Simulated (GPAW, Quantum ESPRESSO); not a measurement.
# Core-hole calculation of the Ni K edge in Ni3Sn (Fm-3m), part 2 of 2

Aim: the Ni K edge of Ni3Sn (Fm-3m) by two routes, a Lanczos recursion (XSpectra) and a sum over empty bands (GPAW), to see which features are robust.

Quantum ESPRESSO 7.5 and GPAW 26.7.0; core-hole supercells, plane-wave PAW LDA.

So far. Step 7 (Spectrum with XCH, Ni atom 2 (Quantum ESPRESSO)): The total-energy difference is 8343.80 eV. One term is added: -28.76 eV, since the hole is spin-paired here and a spin-polarised one costs that much less in the free atom (computed apart). The photon energy is then 8315.04 eV. The tabulated edge of the element is 8333 eV. The functional leaves an error in such absolute values: in the free atom LDA prices this hole 17.6 eV below PBE (computed apart), and PBE is itself good to a few eV.

### Step 10. Spectrum without a core hole, Ni atom 2 (GPAW)

Without a hole the spectrum is the empty density of states of the right symmetry on the absorber, weighted by matrix elements. It needs only the small cell and serves as the baseline. The data set with a hole of occupation 0 only carries the core orbital.

xas.py reads:

```python
import numpy as np
from ase import Atoms
from ase.parallel import parprint, paropen
from gpaw import GPAW, PW, FermiDirac, Mixer, MixerDif, setup_paths
from gpaw.test import gen
setup_paths.insert(0, '.')
gen('Ni', name='nch1s', xcname='LDA', corehole=(1, 0, 0), write_xml=True)
from gpaw.mpi import world
world.barrier()

atoms = Atoms('SnNi3',
    cell=[[0, 2.99, 2.99],
     [2.99, 0, 2.99],
     [2.99, 2.99, 0]],
    scaled_positions=[[0, 0, 0],
     [0.75, 0.75, 0.75],
     [0.25, 0.25, 0.25],
     [0.5, 0.5, 0.5]],
    magmoms=[0.0, 2.0, 2.0, 2.0],
    pbc=True)
atoms.calc = calc = GPAW(legacy_gpaw=True, mode=PW(500), xc='LDA', setups={1: 'nch1s'},
    kpts={'size': (10, 10, 10), 'gamma': True}, occupations=FermiDirac(0.1),
    charge=0, mixer=MixerDif(0.05, 8, 50), maxiter=150,
    convergence={'density': 0.0001}, txt='scf.txt')
energy = atoms.get_potential_energy() + calc.get_reference_energy()
ef = calc.get_fermi_level()
out = dict(energy=energy, fermi=ef, forces=atoms.get_forces().tolist(), magmoms=atoms.get_magnetic_moments().tolist())
parprint(f'all-electron energy {energy:.4f} eV, Fermi level {ef:.4f} eV')
ev = np.array([[calc.get_eigenvalues(k, s) for k in range(len(calc.get_ibz_k_points()))] for s in range(calc.get_number_of_spins())])
out['homo'], out['lumo'], out['counts'] = ev[ev < ef].max(), ev[ev > ef].min(), sorted(set((ev < ef).sum((0, 2)).tolist()))
out['filled'] = (ev[:, 0] < ef).sum(1).tolist()

from ase.units import Ha
from gpaw.xas import dipole_matrix_elements
nb = int(calc.get_number_of_electrons() / 2) + 50
top = nb
nscf = calc.fixed_density(kpts={'size': (6, 6, 6), 'gamma': True},
    convergence={'eigenstates': 1.0}, txt='nscf.txt')
nscf.diagonalize_full_hamiltonian(nbands=nb)
cell = atoms.cell.array
ops = [cell.T @ U.T @ np.linalg.inv(cell.T) for U in nscf.wfs.kd.symmetry.op_scc]
E = np.arange(-25, 34, 0.1)
fwhm = np.interp(E, [4, 25], [1.44, 3.5])
Y, X, zero, highest = 0, 0, 1e9, 1e9
for spin in range(nscf.get_number_of_spins()):
    wfs = nscf.wfs
    A = dipole_matrix_elements(wfs.setups[1])
    eps = np.zeros((wfs.kd.nibzkpts, nb))
    d = np.zeros((3, A.shape[1], wfs.kd.nibzkpts, nb), complex)
    for kpt in wfs.kpt_u:
        if kpt.s == spin and 1 in kpt.P_ani:
            eps[kpt.k] = kpt.eps_n * Ha
            d[:, :, kpt.k] = (kpt.weight * wfs.nspins / 2) ** 0.5 * np.inner(A, kpt.P_ani[1])
    world.sum(eps)
    world.sum(d)
    T = np.einsum('amkn,bmkn->abkn', d, d.conj()).real
    T = sum(np.einsum('ai,ijkn,bj->abkn', R, T, R) for R in ops) / len(ops)
    empty = eps > ef
    zero, highest = min(zero, eps[empty].min()), min(highest, eps[:, top - 1].min())
    lines = [(eps, T, empty)] if spin == 0 else lines + [(eps, T, empty)]
for eps, T, empty in lines:
    f = np.einsum('aakn->akn', T).reshape(3, -1)
    x = eps.ravel() - zero
    w = np.interp(x, E, fwhm) / 2.35482
    g = np.exp(-0.5 * ((E[:, None] - x) / w) ** 2) / (w * (2 * np.pi) ** 0.5)
    Y = Y + (f * empty.ravel()) @ g.T
    X = X + (f * ~empty.ravel()) @ g.T
out.update(E=E.round(2).tolist(), xas=Y.tolist(), xes=X.tolist(), zero=zero, valid=highest - zero, nk=len(eps), nb=nb)
for i in range(0, len(E), 10):
    parprint(f'{E[i]:7.2f}', *(f'{v:10.3e}' for v in Y[:, i]))
import json
with paropen('out.json', 'w') as f:
    json.dump(out, f)
```

Launch:

```console
OMP_NUM_THREADS=1 mpirun -n 4 gpaw python xas.py
```

The Ni K spectrum, Ni atom 2, no core hole (energy from the lowest empty level; intensity scaled to a mean of 1 over the first 20 eV):

| E (eV) | intensity |
| --- | --- |
| -2.0 | 0.00 |
| -1.5 | 0.01 |
| -1.0 | 0.04 |
| -0.5 | 0.14 |
| 0.0 | 0.27 |
| 0.5 | 0.37 |
| 1.0 | 0.41 |
| 1.5 | 0.41 |
| 2.0 | 0.35 |
| 2.5 | 0.34 |
| 3.0 | 0.43 |
| 3.5 | 0.52 |
| 4.0 | 0.58 |
| 4.5 | 0.71 |
| 5.0 | 0.87 |
| 5.5 | 0.97 |
| 6.0 | 0.93 |
| 6.5 | 0.81 |
| 7.0 | 0.80 |
| 7.5 | 0.96 |
| 8.0 | 1.16 |
| 8.5 | 1.24 |
| 9.0 | 1.16 |
| 9.5 | 0.98 |
| 10.0 | 0.86 |
| 10.5 | 0.90 |
| 11.0 | 1.06 |
| 11.5 | 1.26 |
| 12.0 | 1.41 |
| 12.5 | 1.45 |
| 13.0 | 1.43 |
| 13.5 | 1.42 |
| 14.0 | 1.49 |
| 14.5 | 1.63 |
| 15.0 | 1.78 |
| 15.5 | 1.84 |
| 16.0 | 1.76 |
| 16.5 | 1.56 |
| 17.0 | 1.29 |
| 17.5 | 1.04 |
| 18.0 | 0.85 |
| 18.5 | 0.76 |
| 19.0 | 0.75 |
| 19.5 | 0.79 |
| 20.0 | 0.84 |
| 20.5 | 0.88 |
| 21.0 | 0.90 |
| 21.5 | 0.92 |
| 22.0 | 0.93 |
| 22.5 | 0.95 |
| 23.0 | 0.97 |
| 23.5 | 0.98 |
| 24.0 | 0.97 |
| 24.5 | 0.96 |
| 25.0 | 0.93 |
| 25.5 | 0.90 |
| 26.0 | 0.87 |
| 26.5 | 0.84 |
| 27.0 | 0.83 |
| 27.5 | 0.83 |
| 28.0 | 0.87 |
| 28.5 | 0.92 |
| 29.0 | 0.99 |
| 29.5 | 1.07 |
| 30.0 | 1.14 |
| 30.5 | 1.21 |
| 31.0 | 1.27 |
| 31.5 | 1.31 |
| 32.0 | 1.32 |

Main maxima below 30 eV (height): 1.2 eV (0.42), 5.6 eV (0.98), 8.5 eV (1.24), 12.5 eV (1.45), 15.5 eV (1.84) and 23.5 eV (0.98). 

The same matrix elements for filled bands give the Ni K emission of Ni atom 2 (ground-state approximation; energy from the lowest empty level, largest value 1):

| E (eV) | emission |
| --- | --- |
| -24.00 | 0.00 |
| -23.25 | 0.00 |
| -22.50 | 0.00 |
| -21.75 | 0.03 |
| -21.00 | 0.04 |
| -20.25 | 0.01 |
| -19.50 | 0.00 |
| -18.75 | 0.00 |
| -18.00 | 0.00 |
| -17.25 | 0.00 |
| -16.50 | 0.00 |
| -15.75 | 0.00 |
| -15.00 | 0.00 |
| -14.25 | 0.00 |
| -13.50 | 0.00 |
| -12.75 | 0.00 |
| -12.00 | 0.00 |
| -11.25 | 0.01 |
| -10.50 | 0.05 |
| -9.75 | 0.14 |
| -9.00 | 0.29 |
| -8.25 | 0.27 |
| -7.50 | 0.10 |
| -6.75 | 0.12 |
| -6.00 | 0.30 |
| -5.25 | 0.37 |
| -4.50 | 0.55 |
| -3.75 | 0.85 |
| -3.00 | 0.97 |
| -2.25 | 0.97 |
| -1.50 | 0.62 |
| -0.75 | 0.31 |
| 0.00 | 0.14 |
| 0.75 | 0.03 |
| 1.50 | 0.00 |
| 2.25 | 0.00 |
| 3.00 | 0.00 |

Emission maxima: -8.6 eV (0.31) and -2.6 eV (1.00).

### Step 11. Reference energy of the supercell (GPAW)

Total energies of two programs can't be mixed, so the cell and mesh of GPAW's hole run get a reference energy of their own.

scf.py reads:

```python
import numpy as np
from ase import Atoms
from ase.parallel import parprint, paropen
from gpaw import GPAW, PW, FermiDirac, Mixer, MixerDif, setup_paths
from gpaw.test import gen
setup_paths.insert(0, '.')
gen('Ni', name='nch1s', xcname='LDA', corehole=(1, 0, 0), write_xml=True)
from gpaw.mpi import world
world.barrier()

atoms = Atoms('Sn4Ni12',
    cell=[[0, -5.98, 0],
     [-5.98, 0, 0],
     [0, 0, -5.98]],
    scaled_positions=[[0, 0, 0],
     [0.5, 0, 0.5],
     [0, 0.5, 0.5],
     [0.5, 0.5, 0],
     [0.25, 0.25, 0.25],
     [0.75, 0.25, 0.75],
     [0.25, 0.75, 0.75],
     [0.75, 0.75, 0.25],
     [0.75, 0.75, 0.75],
     [0.25, 0.75, 0.25],
     [0.75, 0.25, 0.25],
     [0.25, 0.25, 0.75],
     [0.5, 0.5, 0.5],
     [0, 0.5, 0],
     [0.5, 0, 0],
     [0, 0, 0.5]],
    magmoms=[0.0, 0.0, 0.0, 0.0, 2.0, 2.0, 2.0, 2.0, 2.0, 2.0, 2.0, 2.0, 2.0, 2.0, 2.0, 2.0],
    pbc=True)
atoms.calc = calc = GPAW(legacy_gpaw=True, mode=PW(500), xc='LDA', setups={4: 'nch1s'},
    kpts={'size': (3, 3, 3), 'gamma': True}, occupations=FermiDirac(0.1),
    charge=0, mixer=MixerDif(0.05, 8, 50), maxiter=150,
    convergence={'density': 0.0001}, txt='scf.txt')
energy = atoms.get_potential_energy() + calc.get_reference_energy()
ef = calc.get_fermi_level()
out = dict(energy=energy, fermi=ef, forces=atoms.get_forces().tolist(), magmoms=atoms.get_magnetic_moments().tolist())
parprint(f'all-electron energy {energy:.4f} eV, Fermi level {ef:.4f} eV')
ev = np.array([[calc.get_eigenvalues(k, s) for k in range(len(calc.get_ibz_k_points()))] for s in range(calc.get_number_of_spins())])
out['homo'], out['lumo'], out['counts'] = ev[ev < ef].max(), ev[ev > ef].min(), sorted(set((ev < ef).sum((0, 2)).tolist()))
out['filled'] = (ev[:, 0] < ef).sum(1).tolist()
import json
with paropen('out.json', 'w') as f:
    json.dump(out, f)
```

Launch:

```console
OMP_NUM_THREADS=1 mpirun -n 4 gpaw python scf.py
```

Reference energy: -1167191.298 eV with the cores included.

### Step 12. Spectrum with XCH, Ni atom 2 (GPAW)

The holes are 6.0 Å apart. The excited electron is kept in the cell, where it fills the lowest empty states and screens the hole. After the field has converged, empty bands are computed with the density fixed and the dipole matrix elements are summed.

xas.py: that of step 10 with these lines changed.

```diff
@@ -6,3 +6,3 @@
 setup_paths.insert(0, '.')
-gen('Ni', name='nch1s', xcname='LDA', corehole=(1, 0, 0), write_xml=True)
+gen('Ni', name='fch1s', xcname='LDA', corehole=(1, 0, 1), write_xml=True)
 from gpaw.mpi import world
@@ -10,15 +10,27 @@
 
-atoms = Atoms('SnNi3',
-    cell=[[0, 2.99, 2.99],
-     [2.99, 0, 2.99],
-     [2.99, 2.99, 0]],
+atoms = Atoms('Sn4Ni12',
+    cell=[[0, -5.98, 0],
+     [-5.98, 0, 0],
+     [0, 0, -5.98]],
     scaled_positions=[[0, 0, 0],
+     [0.5, 0, 0.5],
+     [0, 0.5, 0.5],
+     [0.5, 0.5, 0],
+     [0.25, 0.25, 0.25],
+     [0.75, 0.25, 0.75],
+     [0.25, 0.75, 0.75],
+     [0.75, 0.75, 0.25],
      [0.75, 0.75, 0.75],
-     [0.25, 0.25, 0.25],
-     [0.5, 0.5, 0.5]],
-    magmoms=[0.0, 2.0, 2.0, 2.0],
+     [0.25, 0.75, 0.25],
+     [0.75, 0.25, 0.25],
+     [0.25, 0.25, 0.75],
+     [0.5, 0.5, 0.5],
+     [0, 0.5, 0],
+     [0.5, 0, 0],
+     [0, 0, 0.5]],
+    magmoms=[0.0, 0.0, 0.0, 0.0, 2.0, 2.0, 2.0, 2.0, 2.0, 2.0, 2.0, 2.0, 2.0, 2.0, 2.0, 2.0],
     pbc=True)
-atoms.calc = calc = GPAW(legacy_gpaw=True, mode=PW(500), xc='LDA', setups={1: 'nch1s'},
-    kpts={'size': (10, 10, 10), 'gamma': True}, occupations=FermiDirac(0.1),
-    charge=0, mixer=MixerDif(0.05, 8, 50), maxiter=150,
+atoms.calc = calc = GPAW(legacy_gpaw=True, mode=PW(500), xc='LDA', setups={4: 'fch1s'},
+    kpts={'size': (3, 3, 3), 'gamma': True}, occupations=FermiDirac(0.1),
+    charge=-1, mixer=MixerDif(0.05, 8, 50), maxiter=150,
     convergence={'density': 0.0001}, txt='scf.txt')
@@ -34,10 +46,9 @@
 from gpaw.xas import dipole_matrix_elements
-nb = int(calc.get_number_of_electrons() / 2) + 50
-top = nb
-nscf = calc.fixed_density(kpts={'size': (6, 6, 6), 'gamma': True},
-    convergence={'eigenstates': 1.0}, txt='nscf.txt')
-nscf.diagonalize_full_hamiltonian(nbands=nb)
+nb = int(calc.get_number_of_electrons() / 2) + 190
+top, nb = nb, nb + 8 + nb // 12
+nscf = calc.fixed_density(kpts={'size': (4, 4, 4), 'gamma': True}, nbands=nb,
+    convergence={'bands': top, 'eigenstates': 1e-5}, maxiter=60, txt='nscf.txt')
 cell = atoms.cell.array
 ops = [cell.T @ U.T @ np.linalg.inv(cell.T) for U in nscf.wfs.kd.symmetry.op_scc]
-E = np.arange(-25, 34, 0.1)
+E = np.arange(-6, 34, 0.1)
 fwhm = np.interp(E, [4, 25], [1.44, 3.5])
@@ -46,3 +57,3 @@
     wfs = nscf.wfs
-    A = dipole_matrix_elements(wfs.setups[1])
+    A = dipole_matrix_elements(wfs.setups[4])
     eps = np.zeros((wfs.kd.nibzkpts, nb))
@@ -50,5 +61,5 @@
     for kpt in wfs.kpt_u:
-        if kpt.s == spin and 1 in kpt.P_ani:
+        if kpt.s == spin and 4 in kpt.P_ani:
             eps[kpt.k] = kpt.eps_n * Ha
-            d[:, :, kpt.k] = (kpt.weight * wfs.nspins / 2) ** 0.5 * np.inner(A, kpt.P_ani[1])
+            d[:, :, kpt.k] = (kpt.weight * wfs.nspins / 2) ** 0.5 * np.inner(A, kpt.P_ani[4])
     world.sum(eps)
```

Launch:

```console
OMP_NUM_THREADS=1 mpirun -n 4 gpaw python xas.py
```

The Ni K spectrum, Ni atom 2, excited-electron core hole (neutral cell) (energy from the lowest empty level; intensity scaled to a mean of 1 over the first 20 eV):

| E (eV) | intensity |
| --- | --- |
| -2.0 | 0.00 |
| -1.4 | 0.01 |
| -0.8 | 0.05 |
| -0.2 | 0.18 |
| 0.4 | 0.33 |
| 1.0 | 0.40 |
| 1.6 | 0.40 |
| 2.2 | 0.36 |
| 2.8 | 0.42 |
| 3.4 | 0.58 |
| 4.0 | 0.73 |
| 4.6 | 0.85 |
| 5.2 | 0.94 |
| 5.8 | 0.95 |
| 6.4 | 1.00 |
| 7.0 | 1.07 |
| 7.6 | 1.04 |
| 8.2 | 1.05 |
| 8.8 | 1.15 |
| 9.4 | 1.16 |
| 10.0 | 1.06 |
| 10.6 | 1.05 |
| 11.2 | 1.17 |
| 11.8 | 1.31 |
| 12.4 | 1.38 |
| 13.0 | 1.45 |
| 13.6 | 1.58 |
| 14.2 | 1.73 |
| 14.8 | 1.76 |
| 15.4 | 1.62 |
| 16.0 | 1.37 |
| 16.6 | 1.13 |
| 17.2 | 0.96 |
| 17.8 | 0.85 |
| 18.4 | 0.78 |
| 19.0 | 0.75 |
| 19.6 | 0.74 |
| 20.2 | 0.76 |
| 20.8 | 0.78 |
| 21.4 | 0.82 |
| 22.0 | 0.87 |
| 22.6 | 0.92 |
| 23.2 | 0.96 |
| 23.8 | 0.96 |
| 24.4 | 0.92 |
| 25.0 | 0.85 |
| 25.6 | 0.79 |
| 26.2 | 0.75 |
| 26.8 | 0.75 |
| 27.4 | 0.79 |
| 28.0 | 0.86 |
| 28.6 | 0.95 |
| 29.2 | 1.03 |
| 29.8 | 1.11 |
| 30.4 | 1.16 |
| 31.0 | 1.18 |
| 31.6 | 1.18 |

Main maxima below 30 eV (height): 1.3 eV (0.41), 7.1 eV (1.07), 9.1 eV (1.18), 14.6 eV (1.77) and 23.5 eV (0.97). 

The total-energy difference is 8311.66 eV.

### Step 13. The two programs side by side

The line shapes differ (Lorentzian half width 0.72 eV up to 4 eV, rising linearly to 1.75 eV at 25 eV (not a setting of the program: the run's 0.72 eV curve was folded afterwards with a further Lorentzian above 4 eV), against Gaussian full width 1.44 eV up to 4 eV, rising linearly to 3.5 eV at 25 eV), so both get a further Gaussian of 1.5 eV full width before they are compared; the Lorentzian tails remain.

| E (eV) | XSpectra | GPAW |
| --- | --- | --- |
| -2.00 | 0.09 | 0.01 |
| -1.25 | 0.12 | 0.04 |
| -0.50 | 0.18 | 0.13 |
| 0.25 | 0.27 | 0.27 |
| 1.00 | 0.34 | 0.37 |
| 1.75 | 0.38 | 0.39 |
| 2.50 | 0.44 | 0.42 |
| 3.25 | 0.53 | 0.55 |
| 4.00 | 0.65 | 0.71 |
| 4.75 | 0.76 | 0.85 |
| 5.50 | 0.84 | 0.94 |
| 6.25 | 0.90 | 0.99 |
| 7.00 | 0.95 | 1.03 |
| 7.75 | 0.98 | 1.06 |
| 8.50 | 1.03 | 1.10 |
| 9.25 | 1.08 | 1.12 |
| 10.00 | 1.09 | 1.10 |
| 10.75 | 1.13 | 1.12 |
| 11.50 | 1.22 | 1.24 |
| 12.25 | 1.31 | 1.36 |
| 13.00 | 1.39 | 1.47 |
| 13.75 | 1.48 | 1.61 |
| 14.50 | 1.56 | 1.69 |
| 15.25 | 1.55 | 1.60 |
| 16.00 | 1.43 | 1.37 |
| 16.75 | 1.28 | 1.11 |
| 17.50 | 1.16 | 0.92 |
| 18.25 | 1.08 | 0.81 |
| 19.00 | 1.02 | 0.76 |
| 19.75 | 1.01 | 0.75 |
| 20.50 | 1.01 | 0.78 |
| 21.25 | 1.03 | 0.82 |
| 22.00 | 1.05 | 0.87 |
| 22.75 | 1.10 | 0.92 |
| 23.50 | 1.14 | 0.95 |
| 24.25 | 1.15 | 0.92 |
| 25.00 | 1.13 | 0.85 |
| 25.75 | 1.10 | 0.79 |
| 26.50 | 1.09 | 0.76 |
| 27.25 | 1.11 | 0.79 |
| 28.00 | 1.17 | 0.87 |
| 28.75 | 1.25 | 0.97 |
| 29.50 | 1.34 | 1.06 |
| 30.25 | 1.41 | 1.13 |
| 31.00 | 1.46 | 1.17 |
| 31.75 | 1.48 | 1.16 |

|  | XSpectra | GPAW |
| --- | --- | --- |
| k mesh of the spectrum | 4×4×4 | 4×4×4 |
| cutoff (eV) | 639 | 500 |
| highest intensity below 24 eV after the common broadening, eV (height) | 14.7 (1.57) | 14.5 (1.69) |
| zero, corrected photon energy (eV) | 8315.0 | 8311.7 |
| core time, hole field and spectrum | 20 min | – |

### Step 14. With and without the hole

XSpectra's curves. Both curves are counted from their own zero, so only the shift of weight within the empty states shows.

| E (eV) | no hole | XCH |
| --- | --- | --- |
| -2.0 | 0.06 | 0.07 |
| -1.0 | 0.10 | 0.10 |
| 0.0 | 0.21 | 0.22 |
| 1.0 | 0.32 | 0.32 |
| 2.0 | 0.35 | 0.36 |
| 3.0 | 0.41 | 0.44 |
| 4.0 | 0.54 | 0.60 |
| 5.0 | 0.70 | 0.76 |
| 6.0 | 0.76 | 0.82 |
| 7.0 | 0.86 | 0.97 |
| 8.0 | 1.03 | 0.91 |
| 9.0 | 0.86 | 1.12 |
| 10.0 | 1.10 | 1.05 |
| 11.0 | 1.19 | 1.09 |
| 12.0 | 1.05 | 1.34 |
| 13.0 | 1.35 | 1.36 |
| 14.0 | 1.78 | 1.59 |
| 15.0 | 1.72 | 1.94 |
| 16.0 | 1.62 | 1.50 |
| 17.0 | 1.68 | 1.24 |
| 18.0 | 1.20 | 1.08 |
| 19.0 | 0.91 | 0.95 |
| 20.0 | 0.97 | 0.98 |
| 21.0 | 1.13 | 1.01 |
| 22.0 | 1.08 | 1.01 |
| 23.0 | 1.31 | 1.18 |
| 24.0 | 1.28 | 1.44 |
| 25.0 | 1.28 | 1.20 |
| 26.0 | 1.17 | 1.07 |
| 27.0 | 1.15 | 1.03 |
| 28.0 | 1.12 | 1.08 |
| 29.0 | 1.30 | 1.43 |
| 30.0 | 1.47 | 1.52 |
| 31.0 | 1.70 | 1.70 |
| 32.0 | 1.75 | 1.69 |

With each curve scaled to its own mean, the area from −2 to 6 eV with the hole is 3.2 against 3.0, and the centre of weight from −1 to 20 eV moves by -0.3 eV (first and strongest maxima below 20 eV: 8.0 eV (1.03), 10.9 eV (1.20), 14.5 eV (1.83) and 16.7 eV (1.73) without the hole, 7.3 eV (0.99), 9.2 eV (1.15) and 15.0 eV (1.95) with it), a small effect on these measures.

### Step 15. Runs not followed above

These runs aren't followed: redraws of a spectrum that repeat one shown, runs with a planted fault or a state judged unsound, or a program's part that gave no sound spectrum.

| program | step | status | elapsed |
| --- | --- | --- | --- |
| Quantum ESPRESSO | no core hole, redrawn | converged | 4.4 s |
| Quantum ESPRESSO | spectrum with XCH, redrawn | converged | 1.3 s |

### Step 16. What came out

| Item | Value |
| --- | --- |
| absorber and edge | Ni K, atom 2 of the ground-state input (counted from 1) |
| surroundings | 3 Sn at 2.59 Å, 3 Ni at 2.59 Å, 1 Sn at 2.59 Å, 1 Ni at 2.59 Å and 6 Ni at 2.99 Å (cube and octahedron, as in bcc, site symmetry -43m) |
| highest intensity below 24 eV (XSpectra, narrow line) | 15.0 eV above the zero, height 1.95 |
| photon energy of the zero, with the added terms | 8315.0 eV (raw 8343.8 eV; LDA puts this hole about 18 eV below PBE, itself good to a few eV) |

In words: The two programs agree closely: 6 % r.m.s. remains over the first 14 eV after a relative shift of 0.4 eV, and their photon-energy zeros differ by 3.4 eV. An offset of the zeros of this size is more than meshes or line shapes can give; the atomic core treatment of the two data sets is the likely place. In XSpectra the Ni K edge of atom 2, with 3 Sn at 2.59 Å, 3 Ni at 2.59 Å, 1 Sn at 2.59 Å, 1 Ni at 2.59 Å and 6 Ni at 2.99 Å (cube and octahedron, as in bcc, site symmetry -43m), has its highest intensity of the first 24 eV at 15.0 eV above the zero, near 8330 eV in photon energy (LDA puts this hole about 18 eV below PBE, itself good to a few eV), 1.9 times the mean level of the first 20 eV (Lorentzian half width 0.72 eV). In XSpectra: With each curve scaled to its own mean, the area from −2 to 6 eV with the hole is 3.2 against 3.0, and the centre of weight from −1 to 20 eV moves by -0.3 eV (first and strongest maxima below 20 eV: 8.0 eV (1.03), 10.9 eV (1.20), 14.5 eV (1.83) and 16.7 eV (1.73) without the hole, 7.3 eV (0.99), 9.2 eV (1.15) and 15.0 eV (1.95) with it), a small effect on these measures. In GPAW: With each curve scaled to its own mean, the area from −2 to 6 eV with the hole is 3.6 against 3.5, and the centre of weight from −1 to 20 eV moves by -0.3 eV (first and strongest maxima below 20 eV: 1.2 eV (0.42), 8.5 eV (1.24), 12.5 eV (1.45) and 15.5 eV (1.84) without the hole, 1.3 eV (0.41), 7.1 eV (1.07), 9.1 eV (1.18) and 14.6 eV (1.77) with it), a small effect on these measures. The quadrupole part peaks at 3.0 eV with 0.4 % of the dipole spectrum's mean level. 3 further runs of this session are left out of this account as redundant. XSpectra leaves a spike where filled states are cut (about half a line width round xe0); it is interpolated away in tables and plots. Quadrupole 1s→3d transitions, which feed the pre-edge, are not in the dipole spectrum. The crystal has 2 inequivalent Ni sites and not all are shown here, while a measurement adds them all. The starting moments shrank to 0.00 μB or less, so this is hardly a magnetic state. The holes are only 6.0 Å apart, so the shape is probably not converged with cell size; no larger cell was run here. Lifetime broadening is put in by hand, and intensities beyond about 20 eV depend on it and on the partial waves. The structure is a published determination, not relaxed.

[Logs are printed without paths, hosts, clocks, repeated set-up lines and the standing remarks that a program may print on its own settings, such as how far it seeks lower states.]

[Hosts, paths, dates, database ids (printed as entryN), source tags and the programs' standing remarks are cut or masked in the printed files.]

[Lists of maxima count a maximum above −3 eV only where it reaches 4 % of the highest in the window and stands out from its surroundings by 2 % of it (1.5 % where it reaches 55 %); shoulders and weaker maxima are passed over, and of the rest the first, up to two pre-edge ones and the few strongest are named.]
